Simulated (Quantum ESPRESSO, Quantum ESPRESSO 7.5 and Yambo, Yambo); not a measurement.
**Quasiparticle gap of InSe (GaSe-type monolayer) in Yambo**

Wanted: ground state, empty states, screening and self-energy for InSe (GaSe-type monolayer).

Program: Quantum ESPRESSO 7.5 and Yambo 5.3.0. Level of theory: PBE and many-body steps on it, plane waves. Results are calculated unless marked as measured.

**The experiments to reproduce.**

- Gap 2.84 ± 0.05 eV: optical, A exciton (c-v at Gamma) from PL; photoluminescence; 300 K; monolayer (exfoliated monolayer) (“Indirect to direct gap crossover in two-dimensional InSe revealed by ARPES”, 2019, arxiv:1901.06943).

**1. The starting structure**

The cell holds 4 atoms: 2 In and 2 Se. Cell: a = 4.088 Å, b = 4.088 Å, c = 19.000 Å, α = 90.0°, β = 90.0°, γ = 120.0°. Vacuum lies along c.

The structure was relaxed with PBE. The runs that relaxed it are not among those shown.

**2. Ground state**

This step: Quantum ESPRESSO 7.5; DFT, PBE, plane waves, norm-conserving pseudopotentials.

The ground-state density comes first.

Contents of pw.in:

```
&control
  calculation = 'scf'
  prefix = 'x'
  outdir = 'o'
  pseudo_dir = 'pseudo'
/
&system
  ibrav = 0
  nat = 4
  ntyp = 2
  ecutwfc = 104.0
  nbnd = 51
  force_symmorphic = .true.
/
&electrons
  conv_thr = 1e-10
  electron_maxstep = 80
  mixing_beta = 0.5
/
ATOMIC_SPECIES
  In 114.82 In.upf
  Se 78.971 Se.upf
CELL_PARAMETERS angstrom
  4.0881430588 -0.0000000002 0.0000000000
  -2.0440715292 3.5404357433 0.0000000000
  0.0000000000 0.0000000000 19.0000000000
ATOMIC_POSITIONS crystal
  In 0.3333333333 0.6666666667 0.5743530477
  In 0.3333333333 0.6666666667 0.4256469523
  Se 0.6666666667 0.3333333333 0.6413632745
  Se 0.6666666667 0.3333333333 0.3586367255
K_POINTS automatic
  9 9 1 0 0 0
```

Launch:

```
> OMP_NUM_THREADS=1 mpirun -n 8 pw.x -nk 8 -in pw.in > pw.out
```

The log of the run:

```text
Program PWSCF v.7.5 starts

     This program is part of the open-source Quantum ESPRESSO suite
     for quantum simulation of materials; please cite
         "P. Giannozzi et al., J. Phys.:Condens. Matter 21 395502 (2009);
         "P. Giannozzi et al., J. Phys.:Condens. Matter 29 465901 (2017);
         "P. Giannozzi et al., J. Chem. Phys. 152 154105 (2020);
     in publications or presentations arising from this work. More details at
     Message from routine setup:
     using ibrav=0 with symmetry is DISCOURAGED, use correct ibrav instead

     G-vector sticks info

     bravais-lattice index     =            0
     lattice parameter (alat)  =       7.7255  a.u.
     unit-cell volume          =    1855.8078 (a.u.)^3
     number of atoms/cell      =            4
     number of atomic types    =            2
     number of electrons       =        90.00
     number of Kohn-Sham states=           51
     kinetic-energy cutoff     =     104.0000  Ry
     charge density cutoff     =     416.0000  Ry
     scf convergence threshold =      1.0E-10
     mixing beta               =       0.5000
     number of iterations used =            8  plain     mixing
     Exchange-correlation= PBE
                           (   1   4   3   4   0   0   0)

     celldm(1)=   7.725471  celldm(2)=   0.000000  celldm(3)=   0.000000
     celldm(4)=   0.000000  celldm(5)=   0.000000  celldm(6)=   0.000000

     crystal axes: (cart. coord. in units of alat)
               a(1) = (   1.000000  -0.000000   0.000000 )
               a(2) = (  -0.500000   0.866025   0.000000 )
               a(3) = (   0.000000   0.000000   4.647587 )

     reciprocal axes: (cart. coord. in units 2 pi/alat)
               b(1) = (  1.000000  0.577350 -0.000000 )
               b(2) = (  0.000000  1.154701 -0.000000 )
               b(3) = ( -0.000000 -0.000000  0.215165 )
     Pseudo is Norm-conserving + core correction, Zval = 21.0
     Generated using ONCVPSP code by D. R. Hamann
     Using radial grid of 1964 points,  6 beta functions with:
     Pseudo is Norm-conserving + core correction, Zval = 24.0
     Generated using ONCVPSP code by D. R. Hamann
     Using radial grid of 1214 points,  6 beta functions with:
     In               21.00   114.82000     In( 1.00)
     Se               24.00    78.97100     Se( 1.00)

     12 Sym. Ops. (no inversion) found

   Cartesian axes

     site n.     atom                  positions (alat units)
         1        In     tau(   1) = (  -0.0000000   0.5773503   2.6693557  )
         2        In     tau(   2) = (  -0.0000000   0.5773503   1.9782312  )
         3        Se     tau(   3) = (   0.5000000   0.2886751   2.9807915  )
         4        Se     tau(   4) = (   0.5000000   0.2886751   1.6667953  )

     number of k points=    12
                       cart. coord. in units 2pi/alat
        k(    1) = (   0.0000000   0.0000000   0.0000000), wk =   0.0246914
        k(    2) = (   0.0000000   0.1283001   0.0000000), wk =   0.1481481
        k(    3) = (   0.0000000   0.2566001   0.0000000), wk =   0.1481481
        k(    4) = (   0.0000000   0.3849002   0.0000000), wk =   0.1481481
        k(    5) = (   0.0000000   0.5132002   0.0000000), wk =   0.1481481
        k(    6) = (   0.1111111   0.1924501   0.0000000), wk =   0.1481481
        k(    7) = (   0.1111111   0.3207501   0.0000000), wk =   0.2962963
        k(    8) = (   0.1111111   0.4490502   0.0000000), wk =   0.2962963
        k(    9) = (   0.1111111   0.5773503   0.0000000), wk =   0.1481481
        k(   10) = (   0.2222222   0.3849002   0.0000000), wk =   0.1481481
        k(   11) = (   0.2222222   0.5132002   0.0000000), wk =   0.2962963
        k(   12) = (   0.3333333   0.5773503   0.0000000), wk =   0.0493827

     Dense  grid:   265847 G-vectors     FFT dimensions: (  54,  54, 240)

     Initial potential from superposition of free atoms

     starting charge      89.9921, renormalised to      90.0000
     Starting wfcs are   52 randomized atomic wfcs

     per-process dynamical memory:   233.4 Mb

     Self-consistent Calculation

     iteration #  1     ecut=   104.00 Ry     beta= 0.50

     Threshold (ethr) on eigenvalues was too large:
     Diagonalizing with lowered threshold

     total energy              =   -2150.93649451 Ry
     estimated scf accuracy    <       0.14787871 Ry

     iteration #  2     ecut=   104.00 Ry     beta= 0.50

     total energy              =   -2150.94911324 Ry
     estimated scf accuracy    <       0.15463324 Ry

     iteration #  3     ecut=   104.00 Ry     beta= 0.50

     total energy              =   -2150.98030842 Ry
     estimated scf accuracy    <       0.01341324 Ry

     iteration #  4     ecut=   104.00 Ry     beta= 0.50

     total energy              =   -2150.98188416 Ry
     estimated scf accuracy    <       0.00077389 Ry

     iteration #  5     ecut=   104.00 Ry     beta= 0.50

     total energy              =   -2150.98194049 Ry
     estimated scf accuracy    <       0.00005490 Ry

     iteration #  6     ecut=   104.00 Ry     beta= 0.50

     total energy              =   -2150.98194999 Ry
     estimated scf accuracy    <       0.00000209 Ry

     iteration #  7     ecut=   104.00 Ry     beta= 0.50

     total energy              =   -2150.98195034 Ry
     estimated scf accuracy    <       0.00000022 Ry

     iteration #  8     ecut=   104.00 Ry     beta= 0.50

     total energy              =   -2150.98195041 Ry
     estimated scf accuracy    <       0.00000003 Ry

     iteration #  9     ecut=   104.00 Ry     beta= 0.50

     total energy              =   -2150.98195041 Ry
     estimated scf accuracy    <          5.9E-10 Ry

     iteration # 10     ecut=   104.00 Ry     beta= 0.50

     total energy              =   -2150.98195041 Ry
     estimated scf accuracy    <          1.6E-10 Ry

     iteration # 11     ecut=   104.00 Ry     beta= 0.50

     End of self-consistent calculation

          k = 0.0000 0.0000 0.0000 ( 33321 PWs)   bands (ev):

  -206.9682-206.9682-146.4599-146.4599-146.4599-146.4599-146.4154-146.4154
  -114.6454-114.6441 -73.1301 -73.1301 -73.1285 -73.1285 -73.1046 -73.0846
   -46.6416 -46.6416 -46.6416 -46.6416 -46.5982 -46.5982 -46.5982 -46.5982
   -46.5832 -46.5832 -13.9581 -13.7851 -13.7851 -13.7085 -13.7085 -13.7018
   -13.7018 -13.5410 -13.5410 -13.5069 -12.3680 -12.2495  -5.1580  -2.9112
    -0.4973  -0.4973  -0.4250  -0.4250   0.0337   1.4910   2.7064   4.9689
     4.9689   5.1706   5.5592

          k = 0.0000 0.1283 0.0000 ( 33301 PWs)   bands (ev):

  -206.9682-206.9682-146.4599-146.4599-146.4599-146.4599-146.4154-146.4154
  -114.6454-114.6441 -73.1301 -73.1301 -73.1286 -73.1285 -73.1046 -73.0846
   -46.6416 -46.6416 -46.6416 -46.6416 -46.5983 -46.5983 -46.5982 -46.5982
   -46.5832 -46.5832 -13.9575 -13.8186 -13.7837 -13.7472 -13.7046 -13.7011
   -13.6964 -13.5634 -13.5419 -13.4744 -12.2579 -12.1451  -5.1076  -2.9722
    -1.1195  -0.9972  -0.6378  -0.5494   0.0975   2.0506   3.2708   4.3874
     5.0875   5.3350   5.5108

          k = 0.0000 0.2566 0.0000 ( 33270 PWs)   bands (ev):

  -206.9682-206.9682-146.4599-146.4599-146.4599-146.4599-146.4154-146.4154
  -114.6454-114.6441 -73.1301 -73.1301 -73.1286 -73.1286 -73.1046 -73.0846
   -46.6416 -46.6416 -46.6415 -46.6415 -46.5983 -46.5983 -46.5982 -46.5982
   -46.5831 -46.5831 -13.9665 -13.8797 -13.8295 -13.7819 -13.7115 -13.6823
   -13.6807 -13.5807 -13.5441 -13.4364 -11.9767 -11.8775  -5.0329  -3.3576
    -2.0365  -1.5669  -0.9571  -0.8354   0.0525   2.6078   3.0993   4.6212
     4.9705   5.2614   5.7235

          k = 0.0000 0.3849 0.0000 ( 33214 PWs)   bands (ev):

     [... further k-points ...]

     highest occupied, lowest unoccupied level (ev):     0.0975    1.4910

!    total energy              =   -2150.98195041 Ry
     estimated scf accuracy    <          4.6E-11 Ry

     The total energy is the sum of the following terms:
     one-electron contribution =   -6037.24062390 Ry
     hartree contribution      =    2941.32509888 Ry
     xc contribution           =    -227.59278982 Ry
     ewald contribution        =    1172.52636443 Ry

     convergence has been achieved in  11 iterations

     XML data file, charge density, pseudopotentials, collected wavefunctions

=------------------------------------------------------------------------------=
   JOB DONE.
=------------------------------------------------------------------------------=
```

Wall time 1.8 min (8 MPI ranks of Arm Neoverse V2, shared host); peak memory 2.9 GiB.

Numbers from this step:

| Property | Result |
| --- | --- |
| total energy | -29265.6003 eV |
| gap | 1.393 eV |
| k of the valence top | 0, 0.1111, 0 |
| k of the conduction bottom | 0, 0, 0 |
| least direct gap | 1.457 eV |

The gap is indirect, with the least direct gap 0.06 eV higher.

**3. Bands along the symmetry lines**

The cheap functional maps the bands first; the places of the edges decide which points the dearer methods must see.

Contents of pw.in:

```
&control
  calculation = 'bands'
  prefix = 'x'
  outdir = 'o'
  pseudo_dir = 'pseudo'
/
&system
  ibrav = 0
  nat = 4
  ntyp = 2
  ecutwfc = 104.0
  nbnd = 51
  force_symmorphic = .true.
/
&electrons
  conv_thr = 1e-9
  electron_maxstep = 80
  diago_full_acc = .true.
  diago_thr_init = 5e-6
/
ATOMIC_SPECIES
  In 114.82 In.upf
  Se 78.971 Se.upf
CELL_PARAMETERS angstrom
  4.0881430588 -0.0000000002 0.0000000000
  -2.0440715292 3.5404357433 0.0000000000
  0.0000000000 0.0000000000 19.0000000000
ATOMIC_POSITIONS crystal
  In 0.3333333333 0.6666666667 0.5743530477
  In 0.3333333333 0.6666666667 0.4256469523
  Se 0.6666666667 0.3333333333 0.6413632745
  Se 0.6666666667 0.3333333333 0.3586367255
K_POINTS crystal
  25
  0.00000000 0.00000000 0.00000000 1
  0.06250000 0.00000000 0.00000000 1
  0.12500000 0.00000000 0.00000000 1
  0.18750000 0.00000000 0.00000000 1
  0.25000000 0.00000000 0.00000000 1
  0.31250000 0.00000000 0.00000000 1
  0.37500000 0.00000000 0.00000000 1
  0.43750000 0.00000000 0.00000000 1
  0.50000000 0.00000000 0.00000000 1
  0.47916667 0.04166667 0.00000000 1
  0.45833333 0.08333333 0.00000000 1
  0.43750000 0.12500000 0.00000000 1
  0.41666666 0.16666666 0.00000000 1
  0.39583333 0.20833333 0.00000000 1
  0.37500000 0.25000000 0.00000000 1
  0.35416666 0.29166666 0.00000000 1
  0.33333333 0.33333333 0.00000000 1
  0.29166666 0.29166666 0.00000000 1
  0.25000000 0.25000000 0.00000000 1
  0.20833333 0.20833333 0.00000000 1
  0.16666666 0.16666666 0.00000000 1
  0.12500000 0.12500000 0.00000000 1
  0.08333333 0.08333333 0.00000000 1
  0.04166667 0.04166667 0.00000000 1
  0.00000000 0.00000000 0.00000000 1
```

The log of the run:

```text
[banner, memory and clock lines left out]
Program PWSCF v.7.5 starts

     Atomic positions and unit cell read from directory:
     o/x.save/

     Message from routine setup:
     using ibrav=0 with symmetry is DISCOURAGED, use correct ibrav instead

     G-vector sticks info

     bravais-lattice index     =            0
     lattice parameter (alat)  =       7.7255  a.u.
     unit-cell volume          =    1855.8078 (a.u.)^3
     number of atoms/cell      =            4
     number of atomic types    =            2
     number of electrons       =        90.00
     number of Kohn-Sham states=           51
     kinetic-energy cutoff     =     104.0000  Ry
     charge density cutoff     =     416.0000  Ry
     Exchange-correlation= PBE
                           (   1   4   3   4   0   0   0)

     celldm(1)=   7.725471  celldm(2)=   0.000000  celldm(3)=   0.000000
     celldm(4)=   0.000000  celldm(5)=   0.000000  celldm(6)=   0.000000

     crystal axes: (cart. coord. in units of alat)
               a(1) = (   1.000000  -0.000000   0.000000 )
               a(2) = (  -0.500000   0.866025   0.000000 )
               a(3) = (   0.000000   0.000000   4.647587 )

     reciprocal axes: (cart. coord. in units 2 pi/alat)
               b(1) = (  1.000000  0.577350 -0.000000 )
               b(2) = (  0.000000  1.154701 -0.000000 )
               b(3) = ( -0.000000 -0.000000  0.215165 )
     Pseudo is Norm-conserving + core correction, Zval = 21.0
     Generated using ONCVPSP code by D. R. Hamann
     Using radial grid of 1964 points,  6 beta functions with:
     Pseudo is Norm-conserving + core correction, Zval = 24.0
     Generated using ONCVPSP code by D. R. Hamann
     Using radial grid of 1214 points,  6 beta functions with:
     In               21.00   114.82000     In( 1.00)
     Se               24.00    78.97100     Se( 1.00)

     12 Sym. Ops. (no inversion) found

   Cartesian axes

     site n.     atom                  positions (alat units)
         1        In     tau(   1) = (  -0.0000000   0.5773503   2.6693557  )
         2        In     tau(   2) = (  -0.0000000   0.5773503   1.9782312  )
         3        Se     tau(   3) = (   0.5000000   0.2886751   2.9807915  )
         4        Se     tau(   4) = (   0.5000000   0.2886751   1.6667953  )

     number of k points=    25
                       cart. coord. in units 2pi/alat
        k(    1) = (   0.0000000   0.0000000   0.0000000), wk =   0.0800000
        k(    2) = (   0.0625000   0.0360844   0.0000000), wk =   0.0800000
        k(    3) = (   0.1250000   0.0721688   0.0000000), wk =   0.0800000
[...]
[... 13 further rows ...]
        k(   24) = (   0.0416667   0.0721688   0.0000000), wk =   0.0800000
        k(   25) = (   0.0000000   0.0000000   0.0000000), wk =   0.0800000

     Dense  grid:   265847 G-vectors     FFT dimensions: (  54,  54, 240)

     The potential is recalculated from file :
     o/x.save/charge-density

     Starting wfcs are   52 randomized atomic wfcs

     Band Structure Calculation

     End of band structure calculation

          k = 0.0000 0.0000 0.0000 ( 33321 PWs)   bands (ev):

  -206.9681-206.9681-146.4599-146.4599-146.4599-146.4599-146.4154-146.4154
  -114.6453-114.6441 -73.1300 -73.1300 -73.1285 -73.1285 -73.1046 -73.0845
   -46.6416 -46.6416 -46.6416 -46.6416 -46.5982 -46.5982 -46.5982 -46.5982
   -46.5832 -46.5832 -13.9580 -13.7851 -13.7851 -13.7084 -13.7084 -13.7017
   -13.7017 -13.5410 -13.5410 -13.5068 -12.3680 -12.2495  -5.1579  -2.9112
[...]
4.9689   5.1706   5.5592

          k = 0.0625 0.0361 0.0000 ( 33331 PWs)   bands (ev):

  -206.9681-206.9681-146.4599-146.4599-146.4599-146.4599-146.4154-146.4154
  -114.6453-114.6441 -73.1300 -73.1300 -73.1285 -73.1285 -73.1046 -73.0845
[...]
5.0109   5.2358   5.5719

          k = 0.1250 0.0722 0.0000 ( 33305 PWs)   bands (ev):

  -206.9681-206.9681-146.4599-146.4599-146.4599-146.4599-146.4154-146.4154
  -114.6453-114.6441 -73.1300 -73.1300 -73.1285 -73.1285 -73.1046 -73.0845
[...]
5.1127   5.3710   5.4586

[...]
k = 0.0417 0.0722 0.0000 ( 33321 PWs)   bands (ev):

  -206.9681-206.9681-146.4599-146.4599-146.4599-146.4599-146.4154-146.4154
  -114.6453-114.6441 -73.1300 -73.1300 -73.1285 -73.1285 -73.1046 -73.0845
[...]
5.0234   5.2530   5.5719

          k = 0.0000 0.0000 0.0000 ( 33321 PWs)   bands (ev):

  -206.9681-206.9681-146.4599-146.4599-146.4599-146.4599-146.4154-146.4154
  -114.6453-114.6441 -73.1300 -73.1300 -73.1285 -73.1285 -73.1046 -73.0845
[...]
-13.7017 -13.5410 -13.5410 -13.5068 -12.3680 -12.2495  -5.1579  -2.9112
    -0.4973  -0.4973  -0.4250  -0.4250   0.0337   1.4910   2.7064   4.9689
     4.9689   5.1706   5.5592

     XML data file, pseudopotentials, collected wavefunctions
```

The job ended after 47 s (8 MPI ranks; peak memory 2.5 GiB; 5.6 min of CPU time).

This step gave:

- gap: 1.386 eV
- k of the valence top: 0.0833, 0.0833, 0
- k of the conduction bottom: 0, 0, 0
- least direct gap: 1.457 eV

The gap is 1.386 eV, −0.008 eV from the run before at this level.

Electronic bands along the path, in eV, zero at the top of the highest filled band:

```
  point  band 42  band 43  band 44  band 45  band 46  band 47  band 48  band 49
      Γ    -0.60    -0.53    -0.53    -0.07     1.39     2.60     4.86     4.86
halfway    -1.72    -1.15    -1.02    -0.10     2.54     2.82     4.64     4.75
      M    -1.59    -1.54    -1.42    -0.92     2.16     2.26     4.16     4.45
halfway    -2.21    -1.89    -1.36    -0.94     2.66     2.66     4.27     4.78
      K    -2.74    -1.73    -1.28    -1.08     2.59     2.94     4.01     5.05
halfway    -1.65    -1.65    -1.44    -0.15     2.83     3.25     4.20     5.04
      Γ    -0.60    -0.53    -0.53    -0.07     1.39     2.60     4.86     4.86
```

[end of part 1 of 3]

[Paths, hosts, dates, memory and timing lines, banners, echoed tables and standing remarks are left out of the program output.]

[Logs are printed without paths, hosts, clocks, repeated set-up lines and the standing remarks that a program may print on its own settings, such as how far it seeks lower states.]

[Runs of the session that timed out or met a known fault of the program may be left out.]

[Hosts, paths, dates, database ids (printed as entryN), source tags and the programs' standing remarks are cut or masked in the printed files.]
